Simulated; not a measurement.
**EuAsPt: Hubbard U from linear response**

Aim: a Hubbard U for Eu in EuAsPt from linear response.

Method: functionals named at each step; plane waves, collinear spin, no spin–orbit coupling.

### Step 1. Starting point

It takes space group I4_1md (No. 109, tetragonal). Conventional cell: a = 4.232 Å, b = 4.232 Å, c = 14.946 Å, α = 90.00°, β = 90.00°, γ = 90.00°. Nearest to Eu lie 6 As at 3.23 to 3.28 Å and 6 Pt at 3.24 to 3.27 Å. Nearest to As lie 3 Pt at 2.46 to 2.47 Å and 6 Eu at 3.23 to 3.28 Å. Nearest to Pt lie 3 As at 2.46 to 2.47 Å and 6 Eu at 3.24 to 3.27 Å. Farther neighbours are not listed.

The cell comes from a database of computed structures, and need not be the one that the compound takes in experiment.

### Step 2. The reference order

The response depends on the magnetic state, so a state is chosen first, with a typed U.

One start converged, under PBE with U = 6.12 eV on Eu f.

File input.yaml:

```yaml
crystal:
  lattice:
    - [-2.115813156, 2.115813156, 7.473205003]
    - [2.115813156, -2.115813156, 7.473205003]
    - [2.115813156, 2.115813156, -7.473205003]
  atoms:
    - { symbol: Eu, position: [0.74953758, 0.74953758, 0.0], spin: 7.0 }
    - { symbol: Eu, position: [0.49953758, 0.99953758, 0.5], spin: 7.0 }
    - { symbol: As, position: [0.33150603, 0.33150603, 0.0] }
    - { symbol: As, position: [0.08150603, 0.58150603, 0.5] }
    - { symbol: Pt, position: [0.91603045, 0.41603045, 0.5] }
    - { symbol: Pt, position: [0.16603045, 0.16603045, 0.0] }
magnetization:
  spin_polarized: true
kpoints:
  mp_grid: { grid: [13, 13, 13] }
hamiltonian:
  xc: pbe
  hubbard: { sites: [{ species: Eu, l: f, u_eff: 6.12 }] }
scf:
  occupations: { method: fermi_dirac, width: 0.1 }
output:
  eigenvalues: true
```

The run is started by

```console
$ dft run input.yaml --threads 4 --pin off --max-ram 9216MiB --backend cpu --events-out ev --progress --plain --runs-dir out
```

Numbers of over 12 decimals in the logs are rounded to 6 here.

The log of the run:

```text
basis.fft_grid_basis auto: the FFT boxes are laid along the combinations [[1, 0, 1], [0, 1, 1], [0, 0, 1]] of the cell's own vectors, 4.232, 4.232 and 8.050 Å long. The dense box has 30×30×54 points. Along the cell's own vectors, as sized, it would have 54×54×54, 3.24 times as many. Of the 8 symmetry operations that the crystal satisfies within crystal.symmetry.tolerance (time reversal apart; of a slab, those that ke [...]
Eu: projections on atomic orbitals take those of the free atom [Kr 4d10] 4f7 5s2 5p6 5d0 6s2, of charge +0.00 (hamiltonian.pseudopotentials.projection_atoms); the dataset's partial waves leave at most 1.0e-3 of an orbital's norm unspanned inside its sphere
As: projections on atomic orbitals take those of the free atom [Ar] 3d10 4s2 4p3, of charge +0.00 (hamiltonian.pseudopotentials.projection_atoms); the dataset's partial waves leave at most 1.7e-6 of an orbital's norm unspanned inside its sphere
Pt: projections on atomic orbitals take those of the free atom [Kr 4d10 4f14] 5s2 5p6 5d9 6s1, of charge +0.00 (hamiltonian.pseudopotentials.projection_atoms); the dataset's partial waves leave at most 9.1e-5 of an orbital's norm unspanned inside its sphere
Engine: dft, aarch64-unknown-linux-gnu
Pseudopotentials: kind: paw
Pseudopotential: Eu, paw, valence charge 17, recommended cutoff 420 eV (normal), Eu.paw
Pseudopotential: As, paw, valence charge 15, recommended cutoff 420 eV (normal), As.paw
Pseudopotential: Pt, paw, valence charge 18, recommended cutoff 420 eV (normal), Pt.paw
Functional definition: PBE
  parameter kappa = 0.804
  parameter beta = 0.066725
[...]
Absolute magnetization: 14.2788 μB (∫|ρ↑−ρ↓|, with the PAW one-centre terms)
Spin contamination: 0.1445 ħ² per cell (⟨S²⟩ above its minimum at these occupations)
Per-site moments (μB) at R_I (Å): [(6.896221, 1.333740), (6.896221, 1.333740), (-0.028885, 1.016516), (-0.028885, 1.016516), (-0.035906, 1.016516), (-0.035906, 1.016516)]
Free energy (F): -52297.034068 eV
Harris-Foulkes:  -52297.034068 eV  (|F-HF|=1.64e-9)
Internal energy: -52296.952525 eV  (E = F + TS)
E sigma→0 (E₀):  -52296.993296 eV
Entropy (-TS):   -0.081543 eV (-13.590 meV/atom)
Fermi energy:    14.186339 eV
--- Per-component energies (eV) ---
  E_band       = -840.656184
  E_kinetic    = 2193.740420
  E_local      = -10986.644630  (includes V_loc(G=0)·N_el)
  E_nonlocal   = 17.163276
  E_hartree    = 4862.057677
  E_xc         = -1039.942023
  E_vxc        = -1174.749118  (∫ρ·V_xc dr)
  E_hubbard    = 0.365207  (on-site DFT+U / exact-exchange correction)
  E_vhub       = -41.919354  (the Hubbard potential's part of the band-sum identity)
  E_paw        = -35363.885072  (= ΣΔE_a)
  E_vpaw       = -572.366143  (= ΣTr[D̂ρ^β])
  E_aug_tail   = 0.000388  (compensation charges beyond the density's cutoff)
  E_ewald      = -11979.807767
  E_smearing   = -0.081543  (= −TS)
  E_closure    = 0.000000  (closes the sum)
  Σ components = -52297.034068   (vs F -52297.034068, Δ=0.00e0)
--- Band table (eV; the first three rows and the last of 392) ---
  k-point 0 ↑: bands = [... 46 lower, 12.5863, 12.5964, 12.6377, 12.6534, 12.7057, 12.7057, 12.7938, 13.6451, ... 15 higher]
  k-point 1 ↑: bands = [... 46 lower, 12.5827, 12.5923, 12.6261, 12.6511, 12.7003, 12.7112, 12.7795, 13.4411, ... 15 higher]
  k-point 2 ↑: bands = [... 46 lower, 12.5640, 12.5969, 12.6053, 12.6473, 12.6656, 12.7131, 12.7374, 13.1329, ... 15 higher]
  k-point 195 ↓: bands = [... 46 lower, 17.5662, 17.6876, 18.5610, 18.8233, 19.5030, 19.6973, 19.8761, 19.9466, ... 15 higher]
Occupation matrices written to <dir>
[key lines of the parts left out:]
SCF converged after 17 iterations (9 of them in the search for the orbital order of the open f shells)
Magnetization: 13.9799 μB (56.9899 up, 43.0101 down)
```

It took 4.1 min on 4 threads of Arm Neoverse V2, shared host; peak memory 3.4 GiB.

Reading the cycles: dr2 is the Hartree energy of the density residual (eV), the measure of convergence; HF is the Harris–Foulkes estimate of the energy, which meets the free energy F at convergence.

Spin moment in the sphere by atom:

| atom | spin moment in the sphere (μB) |
| --- | --- |
| Eu1 | 6.90 |
| Eu2 | 6.90 |
| As3 | -0.03 |
| As4 | -0.03 |
| Pt5 | -0.04 |
| Pt6 | -0.04 |

### Step 3. PBE

A run without U, to see what the plain functional makes of this start.

input.yaml, as its differences from that of step 2:

```diff
@@ -6,4 +6,4 @@
   atoms:
-    - { symbol: Eu, position: [0.74953758, 0.74953758, 0.0], spin: 7.0 }
-    - { symbol: Eu, position: [0.49953758, 0.99953758, 0.5], spin: 7.0 }
+    - { symbol: Eu, position: [0.74953758, 0.74953758, 0.0], spin: 7.6 }
+    - { symbol: Eu, position: [0.49953758, 0.99953758, 0.5], spin: 7.6 }
     - { symbol: As, position: [0.33150603, 0.33150603, 0.0] }
@@ -15,6 +15,5 @@
 kpoints:
-  mp_grid: { grid: [13, 13, 13] }
+  mp_grid: { grid: [14, 14, 14] }
 hamiltonian:
   xc: pbe
-  hubbard: { sites: [{ species: Eu, l: f, u_eff: 6.12 }] }
 scf:
```

The log of the run:

```text
Warning: where an SCF of this run starts from atoms to list the orders of its open shells, Eu (sites 0, 1, from 0) starts with 6.32 μB on its 4f shell and 0.68 μB on its 5d shell, in the place of the 7.60 μB that the deck gives it: its open shells can hold no more by Hund's first rule. To start from spheres of the given moment, type scf.initial_density.shell_occupations: []
[...]
Crystal: 6 atoms, lattice volume = 133.820 Å³
Basis set: ecut = 420 eV, 2585 PW (Γ), FFT grids on a1+a3, a2+a3, a3
Bands: 70, of which v1, the nominal top of the filled ones, is band 50 counted from 1 (49 counted from 0)
Symmetry: 8 space group operations
[...]
k-points: 244 of 2744 (time reversal used)
[...]
Starting moments: Σ|m| = 15.2 μB on 2 of 6 sites
[...]
SCF iter   1: F=—  HF=-52297.631411 eV  |F-HF|=—  |Δ(HF+E_count)|=         —  Δρ=4.13e-2 (↑4.13e-2 ↓3.11e-2)  dr2=5.85e0  dr2_m=5.73e-1  M=13.382 μB ∫|m|=13.741 μB  β_m=0.30  ethr=3.10e-3  ⟨swp⟩=6.0  Hψ=115899  notcnv=0  defer=9
[...]
SCF iter  15: F=-52298.032551 eV  HF=-52298.032551 eV  |F-HF|=4.32e-8  |Δ(HF+E_count)|=   3.76e-9  Δρ=5.39e-6 (↑5.39e-6 ↓4.36e-7)  dr2=4.13e-8  dr2_m=8.85e-9  M=13.455 μB ∫|m|=13.806 μB  ethr=4.20e-12  ⟨swp⟩=9.0  Hψ=131105  notcnv=0
SCF 1 converged in 15 iterations: F = -52298.032551 eV  dr2 = 4.13e-8
[...]
SCF converged after 15 iterations
Magnetization: 13.4554 μB (56.7277 up, 43.2723 down)
Absolute magnetization: 13.8034 μB (∫|ρ↑−ρ↓|, with the PAW one-centre terms)
[...]
Per-site moments (μB) at R_I (Å): [(6.655160, 1.333740), (6.655160, 1.333740), (-0.032476, 1.016516), (-0.032476, 1.016516), (-0.040574, 1.016516), (-0.040574, 1.016516)]
Free energy (F): -52298.032551 eV
[...]
Internal energy: -52297.796142 eV  (E = F + TS)
E sigma→0 (E₀):  -52297.914346 eV
Entropy (-TS):   -0.236409 eV (-39.401 meV/atom)
Fermi energy:    14.468478 eV
[...]
--- Band table (eV; the first three rows and the last of 488) ---
  k-point 0 ↑: bands = [... 46 lower, 14.0288, 14.0288, 14.0801, 14.0804, 14.1151, 14.1151, 14.1281, 14.2799, ... 16 higher]
  k-point 1 ↑: bands = [... 46 lower, 14.0309, 14.0397, 14.0796, 14.0829, 14.1111, 14.1145, 14.1196, 14.2237, ... 16 higher]
  k-point 2 ↑: bands = [... 46 lower, 14.0219, 14.0481, 14.0795, 14.0808, 14.0839, 14.1123, 14.1144, 14.1598, ... 16 higher]
  k-point 243 ↓: bands = [... 46 lower, 17.4392, 17.4392, 18.1355, 18.1355, 18.5688, 18.5688, 18.5885, 18.5885, ... 16 higher]
```

Wall time 3.2 min (4 threads); peak memory 2.8 GiB; 12 min of CPU time.

This step gave:

```
magnetization  : 13.46 μB
final state    : ferromagnetic
largest moment : 6.655 μB
```

### Step 4. PBE, one cell

The cheapest recipe shifts the site in the one cell.

input.yaml, as its differences from that of step 3:

```diff
@@ -15,5 +15,6 @@
 kpoints:
-  mp_grid: { grid: [14, 14, 14] }
+  mp_grid: { grid: [9, 9, 9] }
 hamiltonian:
   xc: pbe
+  hubbard: { sites: [{ species: Eu, l: f, u_eff: linear-response }] }
 scf:
```

The log of the run:

```text
[...]
davidson cushion auto → off  (block headroom 12 ≥ Hubbard manifold empty extent 8; pin scf.eigensolver.cushion to override)
LR-U cycle 1: input U_eff = [0.000, 0.000] eV
Crystal: 6 atoms, lattice volume = 133.820 Å³
Basis set: ecut = 420 eV, 2585 PW (Γ), FFT grids on a1+a3, a2+a3, a3
Bands: 70, of which v1, the nominal top of the filled ones, is band 50 counted from 1 (49 counted from 0)
Symmetry: 8 space group operations
[...]
k-points: 75 of 729 (time reversal used)
[...]
Starting moments: Σ|m| = 15.2 μB on 2 of 6 sites
[...]
SCF iter  11: F=—  HF=-52298.010669 eV  |F-HF|=—  |Δ(HF+E_count)|=   2.14e-2  Δρ=3.18e-4 (↑2.60e-4 ↓3.18e-4)  dr2=5.70e-5  dr2_m=9.51e-5  M=13.443 μB ∫|m|=13.810 μB  β_m=0.30  ethr=3.76e-7  ⟨swp⟩=3.8  Hψ=21667  notcnv=0  defer=1
[...]
spin-set hold released at iteration 11 (site moments contracting): the magnetisation degrees of freedom join the quasi-Newton model from the next iteration; the mixer history was flushed
SCF iter  12: F=—  HF=-52298.021588 eV  |F-HF|=—  |Δ(HF+E_count)|=   1.09e-2  Δρ=3.14e-4 (↑2.29e-4 ↓3.14e-4)  dr2=5.69e-5  dr2_m=8.35e-5  M=13.443 μB ∫|m|=13.810 μB  β_m=0.65  ethr=5.70e-8  ⟨swp⟩=3.6  Hψ=23735  notcnv=0
[...]
SCF iter  23: F=-52298.032798 eV  HF=-52298.032798 eV  |F-HF|=0.00e0  |Δ(HF+E_count)|=  7.28e-12  Δρ=2.51e-8 (↑2.51e-8 ↓1.61e-8)  dr2=2.28e-12  dr2_m=1.01e-13  M=13.441 μB ∫|m|=13.808 μB  ethr=2.42e-12 (applied; sched 1.00e-12)  ⟨swp⟩=2.0  Hψ=18205  notcnv=0
SCF 1 converged in 23 iterations: F = -52298.032798 eV  dr2 = 2.28e-12
[...]
Symmetry: 4 space group operations
k-points: 125 of 729 (time reversal used)
[...]
Starting moments: Σ|m| = 15.2 μB on 2 of 6 sites; this step starts from the density that it was given
[...]
SCF 2 converged in 17 iterations: F = -52297.948751 eV  dr2 = 1.15e-13
LR-U cycle 1: largest |computed − input| of the U and V asked for = 6.2146 eV
LR-U result after 1 cycle(s), on one cell, whose images are shifted too, at d_alpha = 0.0125 eV:
  orbit [0, 1]: n₀ = 6.7247, χ₀ = -1.2373 eV⁻¹, χ = -0.1415 eV⁻¹, U = 6.215 eV (written back: yes)
Signs of the perturbation — each orbit's converged response is one sign's alone; on orbit [0, 1], the minus sign is not solved: the plus sign's trace and free energy read its response alike
[...]
spin-set hold released at iteration 10 (settled: charge residual and site-moment steps within their bounds): the magnetisation degrees of freedom join the quasi-Newton model from the next iteration; the mixer history was flushed
[...]
SCF 3 converged in 17 iterations: F = -52297.025909 eV  dr2 = 1.24e-8
[...]
SCF converged after 17 iterations
an eigenvalue changed by more than its tolerance at an iteration that met the thresholds in force, so the SCF went on 1 time: the last check found none over its tolerance
Magnetization: 13.9833 μB (56.9916 up, 43.0084 down)
Absolute magnetization: 14.2798 μB (∫|ρ↑−ρ↓|, with the PAW one-centre terms)
[...]
Per-site moments (μB) at R_I (Å): [(6.897419, 1.333740), (6.897419, 1.333740), (-0.028687, 1.016516), (-0.028687, 1.016516), (-0.035635, 1.016516), (-0.035635, 1.016516)]
Free energy (F): -52297.025909 eV
[...]
Internal energy: -52296.940854 eV  (E = F + TS)
E sigma→0 (E₀):  -52296.983381 eV
Entropy (-TS):   -0.085056 eV (-14.176 meV/atom)
Fermi energy:    14.186869 eV
[...]
--- Band table (eV; the first three rows and the last of 150) ---
  k-point 0 ↑: bands = [... 46 lower, 12.5483, 12.5596, 12.6015, 12.6154, 12.6695, 12.6695, 12.7601, 13.6378, ... 16 higher]
  k-point 1 ↑: bands = [... 46 lower, 12.5351, 12.5580, 12.5777, 12.6130, 12.6532, 12.6779, 12.7302, 13.2823, ... 16 higher]
  k-point 2 ↑: bands = [... 46 lower, 12.5212, 12.5444, 12.5685, 12.5826, 12.6017, 12.6417, 12.6607, 12.9289, ... 16 higher]
  k-point 74 ↓: bands = [... 46 lower, 17.5990, 17.8323, 18.3049, 18.7351, 19.3285, 19.7329, 19.9490, 20.0097, ... 16 higher]
Occupation matrices written to <dir>
```

Elapsed: 4.8 min, on 4 threads; peak memory 2.3 GiB; 19 min of CPU time.

Site by site:

| site | electrons | χ₀ (1/eV) | χ (1/eV) | U (eV) |
| --- | --- | --- | --- | --- |
| Eu1 and 1 alike | 6.725 | -1.237 | -0.1415 | 6.21 |

For Eu1 the on-site elements alone give 1/χ₀ − 1/χ = 6.26 eV, the inverses of the full matrices 6.06 eV, and the program reports 6.21 eV, after an interpolation towards a dense mesh that it makes on unshifted meshes and on single cells of several shells. The state, moments and gap printed next belong to the closing SCF at this U.

Read from the output:

```yaml
magnetization: 13.98 μB
final_state: ferromagnetic
largest_moment: 6.897 μB
```

U on Eu is 6.21 eV. All images of the site are shifted together here, so the value is not converged.

(Part 1 of 2 ends here.)

[Logs and program files are shortened in this print: banners, set-up blocks, solver, clock and traceback lines can be left out without a mark of their own.]

[Logs are printed without paths, hosts, clocks, repeated set-up lines and the standing remarks that a program may print on its own settings, such as how far it seeks lower states.]

[Hosts, paths, dates, database ids (printed as entryN), source tags and the programs' standing remarks are cut or masked in the printed files.]

[Where a cell is said to come from a database of computed structures, the database is the Materials Project.]
